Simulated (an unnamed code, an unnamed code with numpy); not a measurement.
# Carriers in SnO2, part 2 of 2

Aim: where do the bands of SnO2 have their extrema, how heavy are electrons and holes, and what Seebeck coefficient follows?

unnamed code; DFT PBEsol, scalar-relativistic, plane waves, PAW; PAW set soft_1.

So far. Step 5 (Band mesh and path): The path shows an indirect gap of 1.55 eV (valence top at P, conduction bottom at Γ). The least direct gap is 1.92 eV. Step 8 (Effective masses): The refined gap is 1.541 eV, 4 meV under the value on the ground-state mesh, which misses an extremum.

## (9) Transport from the interpolated bands

Boltzmann transport with one relaxation time: doping only moves the chemical potential, and τ drops out of the Seebeck and Hall coefficients.

This step: DFT PBEsol, scalar-relativistic, plane waves, PAW; PAW set soft_1 (unnamed code with numpy post-processing).

Numbers from this step:

| Item | Value |
| --- | --- |
| hole density-of-states mass at 300 K | 13.3 m_e, all valleys |
| electron density-of-states mass at 300 K | 0.218 m_e, all valleys; rough where light |
| gap used | 1.541 eV |

Rigid bands, constant relaxation time; rows that the mesh does not resolve are left out; y agrees with x. Transport, by row, the first 40 of 46 rows:

```
T (K)  doping (cm^-3, + holes)  mu - E_VBM (eV)  S x (uV/K)  S z (uV/K)  sigma/tau x (1/(Ω m s))  sigma/tau z (1/(Ω m s))  kappa_e/tau x (W/(m K s))  kappa_e/tau z (W/(m K s))  S² sigma/tau x (W/(m K² s))  S² sigma/tau z (W/(m K² s))  R_H, B along z (cm³/C)  Lorenz number (1e-8 V²/K²)  conductivity mass (m_e)  minority/majority carriers  mean S with tau ~ 1/DOS (uV/K)
  300                 -1.00e21            2.693        -9.7        -8.8                  6.81e19                  6.48e19                    4.94e14                    4.73e14                       6.35e9                       5.01e9                -0.00622                        2.42                    0.421                    7.10e-46                            -1.6
  300                 -3.00e20            2.148       -17.6       -16.6                  2.61e19                  2.70e19                    1.89e14                    1.96e14                       8.13e9                       7.45e9                 -0.0208                        2.42                     0.32                    3.30e-36                            -6.5
  300                 -1.00e20            1.861       -33.9       -33.2                  1.00e19                  1.08e19                    7.21e13                    7.73e13                      1.15e10                      1.19e10                 -0.0624                        2.39                    0.273                    6.70e-31                           -17.2
  300                 -3.00e19            1.691       -68.4       -68.8                  3.35e18                  3.61e18                    2.27e13                    2.45e13                      1.57e10                      1.71e10                  -0.208                        2.26                    0.246                    1.60e-27                           -40.9
  300                 -1.00e19            1.609      -124.4      -125.5                  1.18e18                  1.26e18                    7.35e12                    7.88e12                      1.83e10                      1.99e10                  -0.625                        2.08                    0.233                    1.20e-25                           -85.4
  300                 -3.00e18            1.556      -209.4      -210.5                  3.64e17                  3.87e17                    2.11e12                    2.25e12                      1.60e10                      1.72e10                   -2.08                        1.93                    0.227                    3.00e-24                          -162.5
  300                 -1.00e18             1.52      -297.9      -299.1                  1.23e17                  1.30e17                    6.87e11                    7.34e11                      1.09e10                      1.16e10                   -6.25                        1.87                    0.225                    3.50e-23                          -248.1
  300                 -1.00e17            1.458      -493.4      -494.7                  1.23e16                  1.30e16                    6.80e10                    7.26e10                       3.00e9                       3.19e9                   -62.5                        1.85                    0.224                    4.00e-21                          -442.2
  300                  1.00e17           0.2433       992.8         985                  8.88e14                  2.66e14                     4.10e9                     1.16e9                       8.75e8                       2.58e8                    56.8                        1.53                     4.14                    4.00e-21                             984
  300                  1.00e18           0.1837       794.4       786.6                  8.88e15                  2.66e15                    4.10e10                    1.16e10                       5.60e9                       1.65e9                    5.68                        1.53                     4.14                    4.00e-23                           785.6
  300                  3.00e18           0.1553       699.7         692                  2.66e16                  7.98e15                    1.23e11                    3.47e10                      1.30e10                       3.82e9                    1.89                        1.53                     4.14                    4.50e-24                           690.9
  300                  1.00e19           0.1241         596       588.2                  8.88e16                  2.66e16                    4.11e11                    1.16e11                      3.15e10                       9.20e9                   0.568                        1.53                     4.14                    4.00e-25                           587.2
  300                  3.00e19           0.0955       501.3       493.5                  2.66e17                  7.98e16                    1.23e12                    3.48e11                      6.69e10                      1.94e10                   0.189                        1.53                     4.14                    4.40e-26                           492.5
  300                  1.00e20           0.0637       397.7       389.9                  8.87e17                  2.65e17                    4.14e12                    1.17e12                      1.40e11                      4.03e10                  0.0567                        1.54                     4.14                    3.90e-27                           388.9
  300                  3.00e20           0.0334       303.3       295.4                  2.66e18                  7.92e17                    1.27e13                    3.56e12                      2.45e11                      6.91e10                  0.0188                        1.58                     4.15                    4.00e-28                           294.4
  300                  1.00e21          -0.0048       201.1         193                  8.82e18                  2.59e18                    4.47e13                    1.26e13                      3.57e11                      9.65e10                 0.00552                        1.68                     4.18                    2.70e-29                           192.1
  600                 -3.00e20            2.143       -35.9       -33.6                  2.59e19                  2.68e19                    3.71e14                    3.81e14                      3.34e10                      3.01e10                 -0.0208                        2.38                    0.322                    8.80e-18                           -13.4
  600                 -1.00e20            1.853       -66.7       -65.2                  9.93e18                  1.07e19                    1.36e14                    1.44e14                      4.41e10                      4.53e10                 -0.0626                        2.27                    0.277                    7.30e-15                           -35.6
  600                 -3.00e19            1.675      -125.5      -125.5                  3.26e18                  3.52e18                    4.07e13                    4.35e13                      5.13e10                      5.54e10                  -0.209                        2.08                    0.253                    7.60e-13                           -83.6
  600                 -1.00e19            1.578      -201.1      -201.8                  1.13e18                  1.22e18                    1.32e13                    1.41e13                      4.57e10                      4.95e10                  -0.627                        1.94                    0.243                    1.50e-11                          -152.2
  600                 -3.00e18              1.5        -297      -297.9                  3.45e17                  3.70e17                    3.89e12                    4.16e12                      3.05e10                      3.28e10                   -2.09                        1.88                    0.239                    2.20e-10                          -244.6
  600                 -1.00e18            1.439      -389.3      -390.3                  1.16e17                  1.24e17                    1.29e12                    1.38e12                      1.75e10                      1.89e10                   -6.27                        1.86                    0.238                     2.20e-9                          -335.8
  600                 -1.00e17            1.318      -586.7      -587.7                  1.16e16                  1.24e16                    1.28e11                    1.37e11                       3.99e9                       4.29e9                   -62.7                        1.85                    0.237                     2.30e-7                          -532.6
  600                  1.00e17           0.5269        1058        1053                  8.72e14                  2.46e14                     7.83e9                     2.28e9                       9.76e8                       2.73e8                    47.6                         1.5                     4.25                     2.30e-7                            1039
  600                  1.00e18           0.4079       859.6       854.2                  8.72e15                  2.46e15                    7.82e10                    2.27e10                       6.44e9                       1.80e9                    4.76                         1.5                     4.25                     2.30e-9                             844
  600                  3.00e18            0.351       764.9       759.6                  2.62e16                  7.39e15                    2.35e11                    6.80e10                      1.53e10                       4.27e9                    1.59                         1.5                     4.25                    2.50e-10                           749.3
  600                  1.00e19           0.2887       661.2       655.8                  8.72e16                  2.46e16                    7.82e11                    2.27e11                      3.81e10                      1.06e10                   0.476                         1.5                     4.25                    2.30e-11                           645.6
  600                  3.00e19           0.2318       566.5       561.2                  2.62e17                  7.39e16                    2.35e12                    6.80e11                      8.40e10                      2.33e10                   0.159                         1.5                     4.25                    2.50e-12                           550.9
  600                  1.00e20           0.1689       462.8       457.5                  8.72e17                  2.46e17                    7.84e12                    2.27e12                      1.87e11                      5.15e10                  0.0475                         1.5                     4.25                    2.30e-13                           447.2
  600                  3.00e20           0.1103       368.3       363.2                  2.61e18                  7.36e17                    2.37e13                    6.87e12                      3.55e11                      9.71e10                  0.0157                        1.52                     4.25                    2.40e-14                           352.5
  600                  1.00e21           0.0416       265.2       260.6                  8.70e18                  2.43e18                    8.08e13                    2.34e13                      6.12e11                      1.65e11                 0.00459                        1.55                     4.26                    1.90e-15                           248.9
  900                 -3.00e20            2.135       -53.6       -50.3                  2.57e19                  2.64e19                    5.37e14                    5.48e14                      7.38e10                      6.70e10                 -0.0209                        2.31                    0.326                    1.60e-11                           -21.2
  900                 -1.00e20            1.839       -96.7       -94.4                  9.76e18                  1.04e19                    1.90e14                    1.99e14                      9.12e10                      9.29e10                 -0.0627                        2.15                    0.282                     2.20e-9                           -55.3
  900                 -3.00e19            1.647      -169.5      -168.6                  3.16e18                  3.40e18                    5.67e13                    5.98e13                      9.08e10                      9.66e10                  -0.209                        1.98                    0.261                     8.50e-8                          -119.9
  900                 -1.00e19             1.53      -252.6      -252.2                  1.08e18                  1.17e18                    1.86e13                    1.97e13                      6.92e10                      7.42e10                  -0.629                         1.9                    0.253                     1.20e-6                          -198.7
  900                 -3.00e18            1.424      -351.8      -351.7                  3.29e17                  3.54e17                    5.55e12                    5.85e12                      4.08e10                      4.38e10                    -2.1                        1.86                     0.25                     1.50e-5                          -296.1
  900                 -1.00e18            1.335      -445.1      -445.1                  1.10e17                  1.18e17                    1.85e12                    1.95e12                      2.18e10                      2.34e10                   -6.29                        1.85                     0.25                     1.40e-4                          -388.8
  900                 -1.00e17            1.156      -639.5      -641.1                  1.12e16                  1.20e16                    2.34e11                    2.11e11                       4.58e9                       4.94e9                   -61.9                        2.19                    0.249                       0.014                          -585.2
  900                  1.00e17           0.8261       761.6       212.4                  1.01e15                  4.06e14                    5.44e11                    3.99e11                       5.83e8                     18300000                   -80.4                        68.4                     3.55                       0.014                          -916.8
  900                  1.00e18           0.6486       891.9       880.4                  8.37e15                  2.34e15                    1.67e11                    1.00e11                       6.66e9                       1.82e9                     3.9                        2.53                     4.43                     1.50e-4                           142.8
```

Mean of the diagonal. The Seebeck coefficient by p-type doping:

```
p-type doping (cm^-3)  300 K (μV/K)  600 K (μV/K)  900 K (μV/K)
               1.0e17           990          1056           579
               1.0e18           792           858           888
               3.0e18           697           763           800
               1.0e19           593           659           698
               3.0e19           499           565           603
               1.0e20           395           461           499
               3.0e20           301           367           405
               1.0e21           198           264           301
```

The density of states has structure finer than the step of the table below, so its rows give means over 0.1 eV, whole bins alone (the curve runs from -1.5 to 3.04 eV). Peaks (eV: height): -1.32: 5.96, -1.18: 6.85, -0.80: 12.2, -0.50: 11.3, -0.38: 12.3.

The density of states by energy, zero at the valence-band maximum; means over each step:

energy (eV), density of states (states/eV/cell) and a bar:
```
     -1.4        4.4 ############
     -1.3        5.1 ##############
     -1.2        5.8 ################
     -1.1        4.3 ############
     -1.0        5.0 ##############
     -0.9        7.6 #####################
     -0.8       10.9 ##############################
     -0.7       10.6 #############################
     -0.6        8.1 ######################
     -0.5       10.0 ############################
     -0.4       10.1 ############################
     -0.3        8.6 ########################
     -0.2        5.4 ###############
     -0.1        4.7 #############
      0.0        2.0 ######
      0.1        0.0 
      0.2        0.0 
      0.3        0.0 
      0.4        0.0 
      0.5        0.0 
      0.6        0.0 
      0.7        0.0 
      0.8        0.0 
      0.9        0.0 
      1.0        0.0 
      1.1        0.0 
      1.2        0.0 
      1.3        0.0 
      1.4        0.0 
      1.5        0.0 
      1.6        0.0 
      1.7        0.0 
      1.8        0.0 
      1.9        0.0 
      2.0        0.1 
      2.1        0.1 
      2.2        0.1 
      2.3        0.1 
      2.4        0.1 
      2.5        0.1 
      2.6        0.1 
      2.7        0.1 
      2.8        0.2 
      2.9        0.2
```

Settings: bands on 12×12×12 points, 1024 star functions (5 a point), sums on 77×77×99; no shift of the gap.

The thermal density-of-states mass of electrons, 0.22 mₑ, agrees with 0.22 mₑ from the curvature and the valley count.

## (10) What came out

```
gap                                                      : 1.541 eV, indirect
valence-band maximum                                     : k = (0.17, 0.17, 0.28)
conduction-band minimum                                  : Γ
electron masses (mₑ)                                     : 0.202, 0.225, 0.225
hole masses (mₑ)                                         : 2.29, 2.67, 21.3
hole valleys                                             : 8
Seebeck coefficient at 300 K, n-type 1e19 cm⁻³ (x, y, z) : -124, -124, -126 µV/K
Seebeck coefficient at 300 K, p-type 1e19 cm⁻³ (x, y, z) : 596, 596, 588 µV/K
```

What this shows: SnO2 has an indirect gap of 1.54 eV at this level, from k = (0.17, 0.17, 0.28) to Γ, with conductivity masses of 0.22 mₑ (from the curvature) for electrons and 3.5 mₑ for holes. The conduction valley is nearly isotropic. At 1e20 cm⁻³ and 300 K the power factor over τ is larger for holes, by a factor of 9.2; equal relaxation times are assumed, which favours heavy bands. Between 1e17 and 1e18 cm⁻³ the Seebeck coefficient of holes falls by 198 µV/K, the (k/e) ln 10 = 198 µV/K a decade of a non-degenerate gas. At 300 K and 1e18 cm⁻³ the holes give a Lorenz number of 1.53e-8 V²/K², against 1.86e-8 for one parabolic band: bands that are flat along one direction or narrow against kT pull it down (1.49e-8 in two dimensions). Holes this heavy tend to trap themselves as small polarons, for which band transport fails. Semilocal functionals usually give gaps that are too small, and light masses that are too light along with them. Spin–orbit coupling is left out, which can shift and split bands of the heavier elements. A valley off the symmetry points is so flat that its masses mean little at room temperature. The PAW files were made for PBE, whichever functional acts on the valence electrons.

Wall times in the study that this comes from, which may hold more runs than are used here (unnamed code, PBEsol, SnO2, 6 atoms, cutoff 600 eV), all on 4 threads of Arm Neoverse V1, shared host:

| run | k-mesh | dense mesh | runs | wall time |
| --- | --- | --- | --- | --- |
| SCF | 6×6×6 | – | 1 | 2.7 s |
| cell relaxation | 8×8×8 | – | 2 | 18 to 28 s each |
| SCF, dense-mesh levels and bands, from a saved state | 8×8×8 | 12×12×12 | 1 | 15 s |
| SCF and states at listed k-points, from a saved state | 8×8×8 | – | 3 | 5.2 to 13 s each |

Each time is that of one step. Some steps read the files of earlier runs, which need not all be listed here.

[Launcher and loader lines and one remark on files are left out of these logs.]

[Logs are printed without paths, hosts, clocks, repeated set-up lines and the standing remarks that a program may print on its own settings, such as how far it seeks lower states.]

[Hosts, paths, dates, database ids (printed as entryN), source tags and the programs' standing remarks are cut or masked in the printed files.]
